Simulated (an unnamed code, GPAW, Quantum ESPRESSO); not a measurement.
# Bands by layer and vacuum level of monolayer ZnBr2, part 5 of 8

How far below the vacuum do the levels of monolayer ZnBr2 lie, and where along the normal do they sit?

unnamed code, Quantum ESPRESSO 7.5 and GPAW 26.7.0; DFT, PBEsol, plane-wave PAW, default files, scalar-relativistic (the session's first sound run).

So far, gap on the k-mesh (eV): step 3 (relaxing the atoms, PBEsol) 3.46; step 4 (bands by layer, PBEsol) 3.45; step 5 (the same cell in Quantum ESPRESSO) 3.45.

### 8. Quantum ESPRESSO: bands

Level of this step: DFT, PBEsol, plane waves, ultrasoft GBRV pseudopotentials, scalar-relativistic (Quantum ESPRESSO).

The bands are solved at chosen points on the fixed potential, and their plane-wave coefficients give each state's share by layer.

Input file bands.in:

```
&control
  calculation = 'bands'
  prefix = 'pes'
  outdir = './tmp'
  pseudo_dir = './pp'
  verbosity = 'high'
/
&system
  ibrav = 0
  nat = 3
  ntyp = 2
  ecutwfc = 40.0
  ecutrho = 200.0
  occupations = 'smearing'
  nbnd = 25
  smearing = 'fd'
  degauss = 0.00147
/
&electrons
  conv_thr = 3e-09
  mixing_beta = 0.3
  electron_maxstep = 120
  mixing_mode = 'local-TF'
  diago_full_acc = .true.
/
ATOMIC_SPECIES
Br 79.9040 br_pbesol_v1.4.uspp.F.UPF
Zn 65.3800 zn_pbesol_v1.uspp.F.UPF
CELL_PARAMETERS angstrom
 3.667229857 0.261987758 -0.000000000
 1.604091169 3.308187409 -0.000000000
 -0.000000000 -0.000000000 17.899153723
ATOMIC_POSITIONS crystal
Br 0.470331233 0.470331233 0.582605985
Zn 0.803720613 0.803720613 0.500000000
Br 0.137109993 0.137109993 0.417394015
K_POINTS crystal
46
 0.50000000 0.00000000 0.00000000 1
 0.45833333 0.00000000 0.00000000 1
 0.41666667 0.00000000 0.00000000 1
 0.37500000 0.00000000 0.00000000 1
 0.33333333 0.00000000 0.00000000 1
 0.29166667 0.00000000 0.00000000 1
 ! [... 38 more points ...]
 0.04545455 -0.04545455 0.00000000 1
 0.02272727 -0.02272727 0.00000000 1
```

Command:

```
OMP_NUM_THREADS=1 mpirun -n 8 pw.x -nk 8 -in bands.in > bands.out
```

Log:

```text
[banner, memory and clock lines left out]
Program PWSCF v.7.5 starts

          URL

     Atomic positions and unit cell read from directory:
     ./tmp/pes.save/

     G-vector sticks info

     bravais-lattice index     =            0
     lattice parameter (alat)  =       6.9477  a.u.
     unit-cell volume          =    1414.6418 (a.u.)^3
     number of atoms/cell      =            3
     number of atomic types    =            2
     number of electrons       =        34.00
     number of Kohn-Sham states=           25
     kinetic-energy cutoff     =      40.0000  Ry
     charge density cutoff     =     200.0000  Ry
     Exchange-correlation= SLA  PW   PSX  PSC
                           (   1   4  10   8   0   0   0)

     celldm(1)=   6.947722  celldm(2)=   0.000000  celldm(3)=   0.000000
     celldm(4)=   0.000000  celldm(5)=   0.000000  celldm(6)=   0.000000

     crystal axes: (cart. coord. in units of alat)
               a(1) = (   0.997458   0.071259  -0.000000 )
               a(2) = (   0.436300   0.899801  -0.000000 )
               a(3) = (  -0.000000  -0.000000   4.868430 )

     reciprocal axes: (cart. coord. in units 2 pi/alat)
               b(1) = (  1.038523 -0.503565  0.000000 )
               b(2) = ( -0.082245  1.151236  0.000000 )
               b(3) = (  0.000000  0.000000  0.205405 )

     PseudoPot. # 1 for Br read from file:
     ./pp/br_pbesol_v1.4.uspp.F.UPF
     Pseudo is Ultrasoft + core correction, Zval =  7.0
     Generated by new atomic code, or converted to UPF format
     Using radial grid of  879 points,  6 beta functions with:
                l(1) =   0
                l(2) =   0
                l(3) =   1
                l(4) =   1
                l(5) =   2
                l(6) =   2
     Q(r) pseudized with  8 coefficients,  rinner =    1.200   1.200   1.200
                                                       1.200   1.200

     PseudoPot. # 2 for Zn read from file:
     ./pp/zn_pbesol_v1.uspp.F.UPF
     Pseudo is Ultrasoft, Zval = 20.0
     Generated by new atomic code, or converted to UPF format
     Using radial grid of  943 points,  6 beta functions with:
                l(1) =   0
                l(2) =   0
                l(3) =   1
                l(4) =   1
                l(5) =   2
                l(6) =   2
     Q(r) pseudized with  8 coefficients,  rinner =    1.100   1.100   1.100
                                                       1.100   1.100

     atomic species   valence    mass     pseudopotential
     Br                7.00    79.90400     Br( 1.00)
     Zn               20.00    65.38000     Zn( 1.00)

     No symmetry found

                                    s                        frac. trans.

      isym =  1     identity

 cryst.   s( 1) = (     1          0          0      )
                  (     0          1          0      )
                  (     0          0          1      )

 cart.    s( 1) = (  1.0000000 -0.0000000  0.0000000 )
                  (  0.0000000  1.0000000  0.0000000 )
                  (  0.0000000  0.0000000  1.0000000 )

   Cartesian axes

     site n.     atom                  positions (alat units)
         1        Br     tau(   1) = (   0.6743412   0.4567197   2.8363764  )
         2        Zn     tau(   2) = (   1.1523410   0.7804607   2.4342150  )
         3        Br     tau(   3) = (   0.1965826   0.1331420   2.0320535  )

   Crystallographic axes

     site n.     atom                  positions (cryst. coord.)
         1        Br     tau(   1) = (  0.4703312  0.4703312  0.5826060  )
         2        Zn     tau(   2) = (  0.8037206  0.8037206  0.5000000  )
         3        Br     tau(   3) = (  0.1371100  0.1371100  0.4173940  )

     number of k points=    46  Fermi-Dirac smearing, width (Ry)=  0.0015
                       cart. coord. in units 2pi/alat
        k(    1) = (   0.5192617  -0.2517823   0.0000000), wk =   0.0434783
        k(    2) = (   0.4759899  -0.2308005   0.0000000), wk =   0.0434783
        k(    3) = (   0.4327181  -0.2098186   0.0000000), wk =   0.0434783
        k(    4) = (   0.3894463  -0.1888367   0.0000000), wk =   0.0434783
        k(    5) = (   0.3461745  -0.1678549   0.0000000), wk =   0.0434783
        k(    6) = (   0.3029027  -0.1468730   0.0000000), wk =   0.0434783
        k(    7) = (   0.2596308  -0.1258912   0.0000000), wk =   0.0434783
        k(    8) = (   0.2163590  -0.1049093   0.0000000), wk =   0.0434783
        k(    9) = (   0.1730872  -0.0839274   0.0000000), wk =   0.0434783
        k(   10) = (   0.1298154  -0.0629456   0.0000000), wk =   0.0434783
        k(   11) = (   0.0865436  -0.0419637   0.0000000), wk =   0.0434783
        k(   12) = (   0.0432718  -0.0209819   0.0000000), wk =   0.0434783
        k(   13) = (   0.0000000   0.0000000   0.0000000), wk =   0.0434783
        k(   14) = (   0.0398450   0.0269863   0.0000000), wk =   0.0434783
        k(   15) = (   0.0796899   0.0539726   0.0000000), wk =   0.0434783
        k(   16) = (   0.1195349   0.0809589   0.0000000), wk =   0.0434783
[...]
cryst. coord.
[...]
k(   39) = (   0.1818182  -0.1818182   0.0000000), wk =   0.0434783
        k(   40) = (   0.1590909  -0.1590909   0.0000000), wk =   0.0434783
        k(   41) = (   0.1363636  -0.1363636   0.0000000), wk =   0.0434783
        k(   42) = (   0.1136364  -0.1136364   0.0000000), wk =   0.0434783
        k(   43) = (   0.0909091  -0.0909091   0.0000000), wk =   0.0434783
        k(   44) = (   0.0681818  -0.0681818   0.0000000), wk =   0.0434783
        k(   45) = (   0.0454546  -0.0454546   0.0000000), wk =   0.0434783
        k(   46) = (   0.0227273  -0.0227273   0.0000000), wk =   0.0434783

     Dense  grid:    67713 G-vectors     FFT dimensions: (  32,  32, 160)

     Smooth grid:    48141 G-vectors     FFT dimensions: (  27,  27, 144)

     The potential is recalculated from file :
     ./tmp/pes.save/charge-density

     negative rho (up, down):  4.381E-04 0.000E+00
     Starting wfcs are   21 randomized atomic wfcs +    4 random wfcs

     Band Structure Calculation
     Davidson diagonalization with overlap

     Computing kpt #:     1  of     6 on this pool

     Computing kpt #:     2  of     6 on this pool
     c_bands:  1 eigenvalues not converged

     Computing kpt #:     3  of     6 on this pool

     Computing kpt #:     4  of     6 on this pool

     Computing kpt #:     5  of     6 on this pool

     Computing kpt #:     6  of     6 on this pool

     ethr =  8.82E-12,  avg # of iterations = 83.5

     End of band structure calculation

          k = 0.5193-0.2518 0.0000 (  6026 PWs)   bands (ev):

  -126.9290 -81.2746 -81.2745 -81.2660 -16.5385 -16.4243  -8.6648  -8.5187
    -8.3949  -8.1700  -8.1684  -7.2564  -6.6416  -4.8169  -4.5906  -3.4822
    -3.1615   0.5481   3.3055   4.6929   4.8807   5.8678   6.8868   6.9193
     7.1978

          k = 0.4760-0.2308 0.0000 (  6052 PWs)   bands (ev):

  -126.9290 -81.2746 -81.2745 -81.2660 -16.5665 -16.4186  -8.6490  -8.5181
    -8.3993  -8.1816  -8.1720  -7.2429  -6.5912  -4.8211  -4.5721  -3.4841
    -3.1559   0.5841   3.3146   4.6518   4.9685   5.8750   6.3693   6.8778
     7.3327

          k = 0.4327-0.2098 0.0000 (  6054 PWs)   bands (ev):

  -126.9290 -81.2746 -81.2745 -81.2660 -16.6341 -16.4157  -8.6077  -8.5165
    -8.4104  -8.2111  -8.1823  -7.2014  -6.4483  -4.8265  -4.5173  -3.4924
    -3.1396   0.6902   3.3377   4.6101   5.1362   5.8797   5.8940   6.4714
     6.8612

          k = 0.3894-0.1888 0.0000 (  6050 PWs)   bands (ev):

  -126.9290 -81.2746 -81.2745 -81.2660 -16.7245 -16.4262  -8.5601  -8.5148
    -8.4191  -8.2484  -8.1973  -7.1310  -6.2316  -4.8125  -4.4289  -3.5131
    -3.1136   0.8595   3.3623   4.5950   5.2475   5.5240   5.9171   6.1007
     6.4453

          k = 0.3462-0.1679 0.0000 (  6032 PWs)   bands (ev):

  -126.9290 -81.2745 -81.2745 -81.2660 -16.8282 -16.4505  -8.5363  -8.5142
    -8.4059  -8.2877  -8.2143  -7.0374  -5.9593  -4.7521  -4.3111  -3.5504
    -3.0797   1.0779   3.3681   4.5754   4.9828   5.5466   5.8340   5.9308
     6.1302

          k = 0.3029-0.1469 0.0000 (  6024 PWs)   bands (ev):

  -126.9290 -81.2745 -81.2745 -81.2660 -16.9380 -16.4853  -8.5415  -8.5161
[...]
6.0465

          k = 0.2596-0.1259 0.0000 (  6026 PWs)   bands (ev):

[...]
6.1768

          k = 0.2164-0.1049 0.0000 (  6012 PWs)   bands (ev):

[...]
6.0950

          k = 0.1731-0.0839 0.0000 (  5984 PWs)   bands (ev):

[...]
5.9455

          k = 0.1298-0.0629 0.0000 (  5966 PWs)   bands (ev):

[...]
5.8557

          k = 0.0865-0.0420 0.0000 (  5980 PWs)   bands (ev):

[...]
5.7971

          k = 0.0433-0.0210 0.0000 (  5971 PWs)   bands (ev):

[...]
5.7620

          k = 0.0000 0.0000 0.0000 (  5955 PWs)   bands (ev):

[...]
5.7505

          k = 0.0398 0.0270 0.0000 (  5965 PWs)   bands (ev):

[...]
5.7620

          k = 0.0797 0.0540 0.0000 (  5984 PWs)   bands (ev):

[...]
5.7972

          k = 0.1195 0.0810 0.0000 (  5970 PWs)   bands (ev):

[...]
5.8561

          k = 0.1594 0.1079 0.0000 (  5980 PWs)   bands (ev):

[...]
k = 0.1992 0.1349 0.0000 (  6008 PWs)   bands (ev):

[...]
k = 0.2391 0.1619 0.0000 (  6030 PWs)   bands (ev):

[...]
k = 0.2789 0.1889 0.0000 (  6022 PWs)   bands (ev):

[...]
k = 0.3188 0.2159 0.0000 (  6032 PWs)   bands (ev):

[...]
k = 0.3586 0.2429 0.0000 (  6048 PWs)   bands (ev):

[...]
k = 0.3984 0.2699 0.0000 (  6056 PWs)   bands (ev):

[...]
k = 0.4383 0.2968 0.0000 (  6048 PWs)   bands (ev):

[...]
k = 0.4781 0.3238 0.0000 (  6030 PWs)   bands (ev):

[...]
k = 0.5349-0.7898 0.0000 (  6035 PWs)   bands (ev):

[...]
k = 0.5094-0.7522 0.0000 (  6049 PWs)   bands (ev):

[...]
k = 0.4840-0.7146 0.0000 (  6059 PWs)   bands (ev):

[...]
k = 0.4585-0.6770 0.0000 (  6063 PWs)   bands (ev):

[...]
k = 0.2038-0.3009 0.0000 (  6075 PWs)   bands (ev):

[...]
6.1839

          k = 0.1783-0.2633 0.0000 (  6051 PWs)   bands (ev):

[...]
6.2123

          k = 0.1528-0.2257 0.0000 (  6045 PWs)   bands (ev):

[...]
6.3054

          k = 0.1274-0.1880 0.0000 (  6031 PWs)   bands (ev):

[...]
6.2401

          k = 0.1019-0.1504 0.0000 (  6019 PWs)   bands (ev):

[...]
6.0210

          k = 0.0764-0.1128 0.0000 (  5989 PWs)   bands (ev):

[...]
-8.5038  -8.2654  -8.2557  -6.7309  -3.9500  -3.8799  -3.6840  -3.1686
    -3.0083   1.3185   3.2001   3.6000   3.8706   4.3104   5.2088   5.3501
     5.8678

          k = 0.0509-0.0752 0.0000 (  5981 PWs)   bands (ev):

  -126.9290 -81.2745 -81.2744 -81.2660 -17.3753 -16.6753  -8.5727  -8.5646
    -8.5301  -8.2582  -8.2536  -6.7255  -3.9607  -3.5757  -3.4273  -3.0816
    -2.9443   1.0657   2.8620   3.5598   3.7743   4.4513   5.1068   5.2169
     5.7946

          k = 0.0255-0.0376 0.0000 (  5963 PWs)   bands (ev):

  -126.9290 -81.2745 -81.2744 -81.2660 -17.4059 -16.6906  -8.5727  -8.5700
    -8.5468  -8.2536  -8.2523  -6.7238  -3.9818  -3.3419  -3.2809  -2.9786
    -2.9215   0.8716   2.6168   3.5188   3.7174   4.5819   5.0727   5.1200
     5.7608

     XML data file, pseudopotentials, collected wavefunctions

```

A(k,E), total over k along the path and E. Zero: valence-band maximum.

Ten even steps from '_' (0.0 eV⁻¹) to '@' (5.4 eV⁻¹), each cell a mean:
```
______..====::....--++--..________..::____..::::====++==::..
....::....--==++====::..::......::..______________..==++==++
....__......::....::....____....______________________..::..
______________::..________________________________________::
________::..________::..______________________..::::::..____
____..::__..::__..::__..::________..::::::::....______..::__
::::..________::..________..::::::..______________________::
____________________________________________________________
____________________________________________________________
____________________________________________________________
____________________________________________________________
____________________________________________________________
..::::::::::==**++--::::::::......__________________..--++**
--------::++**++++**==::--------==++======--------++++==++++
____..--++==--::::==++==::..________........::----::--**--::
======::::..________::::--========--..______..::..::==______
______....____________::__________::----::::::::----________
____....________________::__________..==**++==--::__________
::::..____............____::::::::::::..______________......
::::::::::..........::::::::::::::::........::::::::::......
....______________________......................____________
%%%%%%%%%%##******####%%%%%%%%%%%%%%%%@@@@@@@@@@%%%%%%##****
```
Columns: k along the path (Å⁻¹) from 0 to 3.68 (not evenly spaced); rows upwards: E (eV) from -5.49 to 7.30.

Peaks of A(k,E) at the labelled points: for each region the eleven nearest the zero at most, each over 6 % of that point's highest, and the highest may be left out; weight and spread sum the levels within three half widths or 0.3 eV, so near peaks share levels. Peaks of the spectral function, the first 40 of 98 rows:

| point | weight on | E (eV) | A (1/eV) | weight near the peak | rms spread of levels (eV) |
| --- | --- | --- | --- | --- | --- |
| S | total | -5.27 | 7.321 | 3 | 0.106 |
| S | total | -4.35 | 3.416 | 1 | 0 |
| S | total | -3.73 | 3.334 | 1 | 0 |
| S | total | -1.91 | 3.764 | 2 | 0.113 |
| S | total | -1.69 | 3.782 | 2 | 0.113 |
| S | total | -0.57 | 3.523 | 1 | 0 |
| S | total | -0.25 | 3.491 | 1 | 0 |
| S | total | 3.45 | 3.194 | 1 | 0 |
| S | total | 6.21 | 3.219 | 1 | 0 |
| S | top | -4.35 | 0.738 | 0.22 | 0 |
| S | top | -3.73 | 1.001 | 0.306 | 0 |
| S | top | -1.91 | 1.13 | 0.609 | 0.113 |
| S | top | -1.69 | 1.164 | 0.609 | 0.113 |
| S | top | -0.57 | 1.063 | 0.294 | 0 |
| S | top | -0.25 | 1.321 | 0.387 | 0 |
| S | top | 3.45 | 0.754 | 0.236 | 0 |
| S | top | 6.21 | 0.879 | 0.273 | 0 |
| S | middle | -5.27 | 5.716 | 2.243 | 0.101 |
| S | middle | -4.35 | 1.176 | 0.334 | 0 |
| S | middle | -3.73 | 0.551 | 0.152 | 0 |
| S | middle | -1.91 | 0.685 | 0.32 | 0.111 |
| S | middle | -1.69 | 0.533 | 0.32 | 0.111 |
| S | middle | -0.57 | 0.511 | 0.154 | 0 |
| S | middle | 3.45 | 1.01 | 0.317 | 0 |
| S | middle | 6.21 | 0.6 | 0.186 | 0 |
| Γ | total | -5.35 | 7.281 | 3 | 0.142 |
| Γ | total | -3.81 | 3.238 | 1 | 0 |
| Γ | total | -1.09 | 3.352 | 1 | 0 |
| Γ | total | -0.33 | 6.983 | 2 | 0.002 |
| Γ | total | -0.03 | 6.927 | 2 | 0.002 |
| Γ | total | 3.71 | 3.211 | 1 | 0 |
| Γ | total | 5.43 | 3.27 | 1 | 0 |
| Γ | total | 6.41 | 3.938 | 2 | 0.098 |
| Γ | total | 6.59 | 3.96 | 2 | 0.098 |
| Γ | top | -3.81 | 0.787 | 0.246 | 0 |
| Γ | top | -1.09 | 0.971 | 0.288 | 0 |
| Γ | top | -0.33 | 2.361 | 0.676 | 0.002 |
| Γ | top | -0.03 | 2.407 | 0.698 | 0.002 |
| Γ | top | 3.71 | 0.729 | 0.227 | 0 |
| Γ | top | 5.43 | 0.872 | 0.268 | 0 |

Levels are drawn here with a half width of 0.1 eV, so heights of A(k,E) don't compare between steps with other widths.

[end of part 5 of 8]

[Logs are printed without paths, hosts, clocks, repeated set-up lines and the standing remarks that a program may print on its own settings, such as how far it seeks lower states.]

[Hosts, paths, dates, database ids (printed as entryN), source tags and the programs' standing remarks are cut or masked in the printed files.]

[Maps of the electrostatic potential energy from the unnamed code leave out the sawtooth potential of an applied field or a dipole correction, so their vacuum need not be flat; work functions include it.]
